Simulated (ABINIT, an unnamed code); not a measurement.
# AlN (Fm-3m): elastic constants by linear response

Aim: elastic and dielectric response of AlN (Fm-3m).

Method: DFT LDA, scalar-relativistic, plane waves, PseudoDojo norm-conserving pseudopotentials, in ABINIT 10.8.3.

This is a report of a sequence of runs, with most program output left out.

**1. The structure**

The structure is cubic, space group Fm-3m (No. 225). Conventional cell: a = 4.004 Å, b = 4.004 Å, c = 4.004 Å, α = 90.00°, β = 90.00°, γ = 90.00°. Al has 6 N at 2.00 Å nearest. Nearest to N lie 6 Al at 2.00 Å. Farther neighbours and most contacts between anions are not listed.

**2. Relaxing the cell and atoms**

The harmonic expansion starts where the forces on the atoms vanish, and stress shifts the frequencies, so cell and atoms are relaxed with tight thresholds.

The starting cell comes from a relaxation made beforehand in the unnamed code (LDA, PseudoDojo NC).

Contents of relax.abi:

```
# relaxation
ionmov 2
optcell 2
dilatmx 1.08
ntime 40
tolmxf 1.0d-05
tolvrs 1.0d-14
prtwf 0
prtden 0
chksymtnons 0

# basis, mesh and filling
ecut 36.0
ecutsm 0.5
ngkpt 8 8 8
nshiftk 1
shiftk 0.0 0.0 0.0
istwfk *1
occopt 1
nband 4
nstep 100
diemac 9.0
prtebands 0
prtgsr 0
useylm 1

# cell and atoms
acell 3*1.0 Angstrom
rprim 
    -2.001910693 0.0 2.001910693
    0.0 2.001910693 2.001910693
    -2.001910693 2.001910693 0.0
ntypat 2
znucl 13 7
natom 2
typat 1 2
xred 
    0.5 0.5 0.5
    0.0 0.0 0.0
pp_dirpath "./pseudo"
pseudos "Al.upf, N.upf"
```

Command:

```console
$ OMP_NUM_THREADS=1 mpirun -n 2 abinit relax.abi > relax.log
```

Little changed from the start: no atom moved by 0.005 Å and no cell edge by 0.1 %.

This step gave:

```
volume per atom : 8.022 Å³
pressure        : -3.85e-6 GPa
```

**3. Ground state**

First-order wavefunctions inherit every error of the ground state, hence the very tight tolvrs. The mesh is shifted off Γ, since shifted meshes converge sums over the zone faster. ecutsm smooths the kinetic energy at the cutoff, which the strain response needs since the basis changes with the cell.

Contents of gs.abi:

```
# ground state
tolvrs 1.0d-16
prtden 1
prtwf 1

# basis, mesh and filling
ecut 36.0
ecutsm 0.5
ngkpt 6 6 6
nshiftk 4
shiftk 
    0.5 0.5 0.5
    0.5 0.0 0.0
    0.0 0.5 0.0
    0.0 0.0 0.5
istwfk *1
occopt 1
nband 4
nstep 100
diemac 9.0
prtebands 0
prtgsr 0
useylm 1

# cell and atoms
acell 3*1.0 Angstrom
rprim 
    -2.001854611 0.0 2.001854611
    0.0 2.001854611 2.001854611
    -2.001854611 2.001854611 0.0
ntypat 2
znucl 13 7
natom 2
typat 1 2
xred 
    0.5 0.5 0.5
    0.0 0.0 0.0
pp_dirpath "./pseudo"
pseudos "Al.upf, N.upf"
```

Command:

```console
$ OMP_NUM_THREADS=1 mpirun -n 2 abinit gs.abi > gs.log
```

Read from the output:

```yaml
pressure: 0.05491 GPa
```

The cell stands at 0.055 GPa, close enough for phonons.

**4. The gap at rest**

Empty bands on the ground state's density check that the gap assumed so far is there in this cell.

Contents of gap.abi:

```
# empty bands on the ground state's density
iscf -2
getden_filepath "gso_DEN"
tolwfr 1.0d-12
nbdbuf 2
prtwf 0

# basis, mesh and filling
ecut 36.0
ecutsm 0.5
ngkpt 8 8 8
nshiftk 1
shiftk 0.0 0.0 0.0
istwfk *1
occopt 1
nband 8
nstep 100
diemac 9.0
prtebands 0
prtgsr 0
useylm 1

# cell and atoms
acell 3*1.0 Angstrom
rprim 
    -2.001854611 0.0 2.001854611
    0.0 2.001854611 2.001854611
    -2.001854611 2.001854611 0.0
ntypat 2
znucl 13 7
natom 2
typat 1 2
xred 
    0.5 0.5 0.5
    0.0 0.0 0.0
pp_dirpath "./pseudo"
pseudos "Al.upf, N.upf"
```

Command:

```console
$ OMP_NUM_THREADS=1 mpirun -n 2 abinit gap.abi > gap.log
```

This step gave:

| Quantity | Value |
| --- | --- |
| gap on the k-mesh | 4.767 eV |

In this cell the gap on the mesh is 4.8 eV, indirect (smallest direct 6.2 eV), so fixed occupations hold.

**5. Linear response at Γ**

The derivative of the wavefunctions by k comes first, since the response to a field is built on it; then the field and the displacements that symmetry doesn't supply are solved at q = 0. Strain perturbations add the elastic tensor; with an inversion centre the piezoelectric one vanishes.

It reads the wavefunctions written in step 3.

Contents of dfpt_gamma.abi:

```
ndtset 2

# common to the responses
getwfk_filepath "gso_WFK"
kptopt 2
nqpt 1
qpt 0.0 0.0 0.0
asr 0
chneut 0

# d/dk
rfelfd1 2
rfdir1 1 1 1
iscf1 -3
tolwfr1 1.0d-20

# displacements, field, strain
rfphon2 1
rfatpol2 1 2
rfdir2 1 1 1
rfelfd2 3
getddk2 1
rfstrs2 3
tolvrs2 1.0d-10
prtwf2 0

# basis, mesh and filling
ecut 36.0
ecutsm 0.5
ngkpt 6 6 6
nshiftk 4
shiftk 
    0.5 0.5 0.5
    0.5 0.0 0.0
    0.0 0.5 0.0
    0.0 0.0 0.5
istwfk *1
occopt 1
nband 4
nstep 100
diemac 9.0
prtebands 0
prtgsr 0
useylm 1

# cell and atoms
acell 3*1.0 Angstrom
rprim 
    -2.001854611 0.0 2.001854611
    0.0 2.001854611 2.001854611
    -2.001854611 2.001854611 0.0
ntypat 2
znucl 13 7
natom 2
typat 1 2
xred 
    0.5 0.5 0.5
    0.0 0.0 0.0
pp_dirpath "./pseudo"
pseudos "Al.upf, N.upf"
```

Command:

```console
$ OMP_NUM_THREADS=1 mpirun -n 2 abinit dfpt_gamma.abi > dfpt_gamma.log
```

Read from the output:

```
miss of the charge sum rule                                       : 1.74e-4 e
largest acoustic frequency at the zone centre before the sum rule : 1.58 cm⁻¹
highest optical zone-centre mode (no LO-TO term)                  : 484.0 cm⁻¹
lowest optical zone-centre mode                                   : 484.0 cm⁻¹
mean high-frequency dielectric constant                           : 4.956
largest Born charge in size (third of the trace)                  : 2.927 e
```

Born charge (rows field, columns displacement), before the sum rule (e), principal values of the symmetric part by kind of site:

```csv
atom,atoms with these values,low,middle,high,mean
Al1,1,2.93,2.93,2.93,2.93
N2,1,-2.93,-2.93,-2.93,-2.93
```

In full for N2:

```
-2.93  0.00  0.00
 0.00 -2.93  0.00
 0.00  0.00 -2.93
```

High-frequency dielectric tensor:

```
4.96 0.00 0.00
0.00 4.96 0.00
0.00 0.00 4.96
```

The acoustic modes at Γ come out as far as 1.6 cm⁻¹ from zero, where they should vanish, a small numerical error; the Born charges miss their sum rule by 1.7e-4 e, which is good.

**6. Zone-centre analysis**

anaddb reads the merged derivatives, imposes the acoustic sum rule and charge neutrality, and adds the LO-TO term along chosen directions. Relaxed-ion constants follow from the clamped ones, the internal strain and the force constants.

Contents of anaddb.abi:

```
ddb_filepath "gamma_DDB"
output_file "anaddb.abo"
outdata_prefix "anaddb"
asr 1
chneut 1
enunit 2
eivec 1
nph1l 1
qph1l 0.0 0.0 0.0 1.0
dieflag 3
nph2l 3
qph2l 
    1.0 0.0 0.0 0.0
    0.0 0.0 1.0 0.0
    1.0 1.0 1.0 0.0
elaflag 3
instrflag 1
```

Contents of mrgddb.in:

```
gamma_DDB
merged
2
dfpt_gammao_DS2_DDB
gso_DDB
```

Command:

```console
$ mrgddb < mrgddb.in > mrgddb.log
$ OMP_NUM_THREADS=1 anaddb anaddb.abi > anaddb.log
```

Read from the output:

```
mean static dielectric constant      : 17.12
highest mode moved by the LO-TO term : 899.6 cm⁻¹
```

No LO-TO term; unit eigenvectors of the mass-weighted matrix, from anaddb's displacements. Modes at Γ, with each element's share of the kinetic energy:

| mode | frequency (cm⁻¹) | symmetry | Al % | N % |
| --- | --- | --- | --- | --- |
| 1 | 0.0 | acoustic | 66 | 34 |
| 2 | 0.0 | acoustic | 66 | 34 |
| 3 | 0.0 | acoustic | 66 | 34 |
| 4 | 484.0 | T1u | 34 | 66 |
| 5 | 484.0 | T1u | 34 | 66 |
| 6 | 484.0 | T1u | 34 | 66 |

Displacements in mode 4 (484.0 cm⁻¹), the largest set to 1:
```
Al1  0.00  0.00  0.52
N2   0.00  0.00 -1.00
```

Trace of the oscillator strength, degenerate modes summed. Lines of the infrared spectrum (strongest = 100):

```
position (cm⁻¹)  lines merged  IR intensity, relative
            484             3                     100
```

Static dielectric tensor (ions relaxed, fixed cell):

```
17.12  0.00  0.00
 0.00 17.12  0.00
 0.00  0.00 17.12
```

C, clamped ions (GPa):

```
484.3 171.3 171.3   0.0   0.0   0.0
171.3 484.3 171.3   0.0   0.0   0.0
171.3 171.3 484.3   0.0   0.0   0.0
  0.0   0.0   0.0 330.7   0.0   0.0
  0.0   0.0   0.0   0.0 330.7   0.0
  0.0   0.0   0.0   0.0   0.0 330.7
```

C, relaxed ions (GPa):

```
484.3 171.3 171.3   0.0   0.0   0.0
171.3 484.3 171.3   0.0   0.0   0.0
171.3 171.3 484.3   0.0   0.0   0.0
  0.0   0.0   0.0 330.7   0.0   0.0
  0.0   0.0   0.0   0.0 330.7   0.0
  0.0   0.0   0.0   0.0   0.0 330.7
```

The rule moves no optical mode by more than 0.1 cm⁻¹.

**7. Finite strains in the unnamed code**

Finite strains of the cell give the same constants by another road.

This step: DFT LDA, scalar-relativistic, plane waves, PseudoDojo norm-conserving pseudopotentials (unnamed code).

Contents of input.yaml:

```yaml
crystal:
  lattice:
    - [-2.0018546112, 0.0, 2.0018546112]
    - [0.0, 2.0018546112, 2.0018546112]
    - [-2.0018546112, 2.0018546112, 0.0]
  atoms:
    - { symbol: Al, position: [0.5, 0.5, 0.5] }
    - { symbol: "N", position: [0.0, 0.0, 0.0] }
kpoints:
  mp_grid: { grid: [8, 8, 8] }
hamiltonian:
  xc: lda
  pseudopotentials: { kind: nc, accuracy: standard }
scf:
  occupations: { method: fixed }
output:
  forces: true
  stress: true
  eigenvalues: true
basis:
  ecutwfc: 979.61
elastic:
  mode: relaxed_ion
```

Command:

```console
$ dft run input.yaml --threads 2 --pin off --max-ram 4096MiB --backend cpu --events-out ev --progress --plain --runs-dir out
```

The job ended after 12 s (2 threads; peak memory 0.29 GiB; 22 s of CPU time).

This step gave:

| Item | Value |
| --- | --- |
| pressure | 0.03344 GPa |

The Voigt bulk modulus by finite strains is 275.5 GPa.

**8. The two compared**

The two runs side by side. Further quantities:

```
 quantity  ABINIT  unnamed
C11 (GPa)   484.3   484.9
C12 (GPa)   171.3   170.9
C13 (GPa)   171.3   170.9
C22 (GPa)   484.3   484.9
C23 (GPa)   171.3   170.9
C33 (GPa)   484.3   484.9
C44 (GPa)   330.7   330.4
C55 (GPa)   330.7   330.4
C66 (GPa)   330.7   330.4
```

**9. What came out**

- space group after relaxation: Fm-3m
- volume per atom: 8.02 Å³
- highest optical zone-centre mode (no LO-TO term): 484.0 cm⁻¹
- highest mode moved by the LO-TO term: 899.6 cm⁻¹
- mean high-frequency dielectric constant: 4.96
- largest Born charge in size (third of the trace): 2.93 e
- mean static dielectric constant: 17.1
- C11, C33, C44, C12 (relaxed ions): 484.3, 484.3, 330.7, 171.3 GPa
- imaginary optical modes at the zone centre (no q mesh in this session): none

AlN (Fm-3m) has a bulk modulus of 275.6 GPa (Voigt mean, relaxed ions). With an inversion centre the piezoelectric tensor vanishes by symmetry. At the LDA level the optical modes of AlN (Fm-3m) at the zone centre (no LO-TO term) lie at 484 cm⁻¹. Along the directions run, the highest mode that the macroscopic field moves lies at 900 cm⁻¹. Lattice motion raises the mean dielectric constant from 4.956 to 17.12. Clamped and relaxed constants agree within 0.5 GPa. Strain response and finite strains agree within 0.1 % of the largest constant. The Born charge of Al is 2.927 e against a formal charge of +3, close to the ionic value. The Lyddane-Sachs-Teller relation holds: (ωLO/ωTO)² is 3.45 and ε₀/ε∞ is 3.45. These are harmonic frequencies at zero temperature: anharmonic shifts and linewidths and thermal expansion are left out. The unnamed code warns that the cutoff lies 14 % under the one recommended for these files. The structure comes from a database by way of an earlier relaxation and need not be the phase that is stable at ambient conditions.

[Host names and launcher messages were left out of these logs when they were recorded.]

[Logs are printed without paths, hosts, clocks, repeated set-up lines and the standing remarks that a program may print on its own settings, such as how far it seeks lower states.]

[Hosts, paths, dates, database ids (printed as entryN), source tags and the programs' standing remarks are cut or masked in the printed files.]
